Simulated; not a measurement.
# CuPd (Skaergaardite): parallel and opposed starts

A self-consistent run ends on one state, which hangs on the start. Several orders of CuPd (Skaergaardite) are therefore started and their energies compared.

Program: an electronic-structure code. Level of theory: PBE; plane-wave spin-polarised DFT, collinear, PAW, self-consistent single point; PAW set soft_1. Results are calculated unless marked as measured.

Report form: the programs' logs are mostly left out.

The database entry behind the starting cell differs from later determinations by our own check (about 0.35 % long), so it need not match the best structure at ambient conditions.

## (1) The structure

The structure is cubic, space group Pm-3m (No. 221). The conventional cell has a = 2.988 Å, b = 2.988 Å, c = 2.988 Å, α = 90.00°, β = 90.00°, γ = 90.00°. Nearest to Cu lie 8 Pd at 2.59 Å. Nearest to Pd lie 8 Cu at 2.59 Å. Farther neighbours are not listed.

## (2) Order 1, typed as ferro ++

A self-consistent run from these starting moments shows which magnetic state they lead to.

All moments start parallel, the simplest order.

input.yaml reads:

```yaml
crystal:
  lattice:
    - [2.988, 0.0, 0.0]
    - [0.0, 2.988, 0.0]
    - [0.0, 0.0, 2.988]
  atoms:
    - { symbol: Cu, position: [0.0, 0.0, 0.0], spin: 0.5 }
    - { symbol: Pd, position: [0.5, 0.5, 0.5], spin: 0.6 }
magnetization:
  spin_polarized: true
kpoints:
  mp_grid: { grid: [10, 10, 10] }
hamiltonian:
  xc: pbe
  pseudopotentials: { kind: paw, paw: { folder: soft_1 } }
scf:
  occupations: { method: fermi_dirac, width: 0.05 }
  lower_state_search: "off"
checkpoint:
  write: ground.run
  compress: false
  write_wavefunctions: false
  write_every: 100000
output:
  write_density: true
  write_potential: true
  elf: true
  volumetric_format: npy
```

Launch:

```bash
dft run input.yaml --threads 4 --pin off --max-ram 8192MiB --backend cpu --events-out ev --progress --plain --runs-dir out
```

Wall time 1.4 s (4 threads of Arm Neoverse V2, shared host); peak memory 0.31 GiB.

The site moment vanishes on all atoms.

The run ends non-magnetic by the rule used here (no moment over 0.15 μB; the largest is 0.000).

Valence density in the ac plane at fractional y = 0.000, with atoms of Cu within 0.2 Å of it. It is the smooth field of the valence electrons, not physical close to the nuclei.

Ten steps, logarithmic in the rise over the least value, from '_' (0 e/Å³) to '@' (80 e/Å³):
```
@@%%++--..____________..--++%%
**++==::________________::==++
----::..________________..::--
....________________________..
______________________________
______________________________
______________________________
______________________________
______________________________
______________________________
....________________________..
----::..________________..::--
**++==::________________::==++
@@%%++--..____________..--++%%
@@@@**--..____________..--**@@
```
Columns run along a (3.0 Å), rows up along c (3.0 Å). Atoms in or near the plane, at fractional coordinates: Cu at (0.00, 0.00).

ELF in the ac plane at fractional y = 0.000, with atoms of Cu within 0.2 Å of it. It is the smooth field of the valence electrons, not physical close to the nuclei.

Ten even steps from '_' (0.15) to '@' (0.89):
```
##==..____________________..==
....________________________..
______________________________
______________________________
______________________________
______________________________
______________________________
______________________________
______________________________
______________________________
______________________________
______________________________
....________________________..
##==..____________________..==
@@##..____________________..##
```
Columns run along a (3.0 Å), rows up along c (3.0 Å). Atoms in or near the plane, at fractional coordinates: Cu at (0.00, 0.00).

## (3) Order 2, typed as antiferro q=(0,0,1/2) +−+−

Wavevectors q are in fractions of the reciprocal vectors of the first cell as typed.

Opposed moments come next; the k mesh has the same density, so that energies compare.

The cell is doubled to 4 atoms to hold this order.

input.yaml, the sections that differ from step 2:

```yaml
crystal:
  lattice:
    - [2.988, 0.0, 0.0]
    - [0.0, 2.988, 0.0]
    - [0.0, 0.0, 5.976]
  atoms:
    - { symbol: Cu, position: [0.0, 0.0, 0.0], spin: 0.5 }
    - { symbol: Cu, position: [0.0, 0.0, 0.5], spin: -0.5 }
    - { symbol: Pd, position: [0.5, 0.5, 0.25], spin: 0.6 }
    - { symbol: Pd, position: [0.5, 0.5, 0.75], spin: -0.6 }
kpoints:
  mp_grid: { grid: [10, 10, 5] }
# magnetization, hamiltonian, scf, checkpoint: as in step 2
# output: removed
```

Run time: 4.3 s. Hardware: 4 threads; peak memory 0.43 GiB; 17 s of CPU time.

The site moment vanishes on all atoms.

The run ends non-magnetic by the rule used here (no moment over 0.15 μB; the largest is 0.000).

## (4) Run 3 (antiferro q=(1/2,1/2,1/2) +−+−)

The cell is doubled to 4 atoms to hold this order.

This run holds the same structure in another cell (a 2.988 → 5.976 Å, b 2.988 → 4.226 Å, c 5.976 → 4.226 Å, α 90.0 → 60.0°, β 90.0 → 45.0°, γ 90.0 → 45.0°).

input.yaml, the sections that differ from step 3:

```yaml
crystal:
  lattice:
    - [5.976, 0.0, 0.0]
    - [2.988, 2.988, 0.0]
    - [2.988, 0.0, 2.988]
  atoms:
    - { symbol: Cu, position: [0.0, 0.0, 0.0], spin: 0.5 }
    - { symbol: Cu, position: [0.5, 0.0, 0.0], spin: -0.5 }
    - { symbol: Pd, position: [0.75, 0.5, 0.5], spin: 0.6 }
    - { symbol: Pd, position: [0.25, 0.5, 0.5], spin: -0.6 }
kpoints:
  mp_grid: { grid: [5, 10, 10] }
# magnetization, hamiltonian, scf, checkpoint: as in step 3
```

It took 2.4 s on 4 threads; peak memory 0.37 GiB.

The site moment vanishes on all atoms.

The run ends non-magnetic by the rule used here (no moment over 0.15 μB; the largest is 0.000).

## (5) Order 4, typed as antiferro q=(0,1/2,1/2) +−+−

The cell is doubled to 4 atoms to hold this order.

This run holds the same structure in another cell (a 5.976 → 2.988 Å, b 4.226 → 5.976 Å, α 60.0 → 45.0°, β 45.0 → 90.0°, γ 45.0 → 90.0°).

input.yaml, the sections that differ from step 4:

```yaml
crystal:
  lattice:
    - [2.988, 0.0, 0.0]
    - [0.0, 5.976, 0.0]
    - [0.0, 2.988, 2.988]
  atoms:
    - { symbol: Cu, position: [0.0, 0.0, 0.0], spin: 0.5 }
    - { symbol: Cu, position: [0.0, 0.5, 0.0], spin: -0.5 }
    - { symbol: Pd, position: [0.5, 0.0, 0.5], spin: 0.6 }
    - { symbol: Pd, position: [0.5, 0.5, 0.5], spin: -0.6 }
kpoints:
  mp_grid: { grid: [10, 5, 10] }
# magnetization, hamiltonian, scf, checkpoint: as in step 4
```

Elapsed: 4.2 s, on 4 threads; peak memory 0.57 GiB.

The run ends non-magnetic by the rule used here (no moment over 0.15 μB; the largest is 0.000).

## (6) What came out

| Item | Value |
| --- | --- |
| lowest state found | non-magnetic |
| starts that kept a moment | 0 of 4 |

What this shows: None of the 4 starts keeps a moment, so these runs find no magnetism at this level; orders in larger cells may still exist. The runs' energies spread over 0.0025 meV an atom.

To bear in mind: Only free energies at a smearing of 0.05 eV are compared; with states at the Fermi level the differences shift at zero width. Only the starts of this study were tried, which is no proof of the ground state: further patterns and wavevectors are not in the ranking. The cell is a database entry; whether it is the phase that this substance takes at low temperature was not checked, so the results belong to this structure alone. The program's own search for lower states was off in the run that this rests on.

[Logs and program files are shortened in this print: banners, set-up blocks, solver, clock and traceback lines can be left out without a mark of their own.]

[Logs are printed without paths, hosts, clocks, repeated set-up lines and the standing remarks that a program may print on its own settings, such as how far it seeks lower states.]

[Hosts, paths, dates, database ids (printed as entryN), source tags and the programs' standing remarks are cut or masked in the printed files.]

[Where a cell is said to come from a database of computed structures, the database is the Materials Project.]
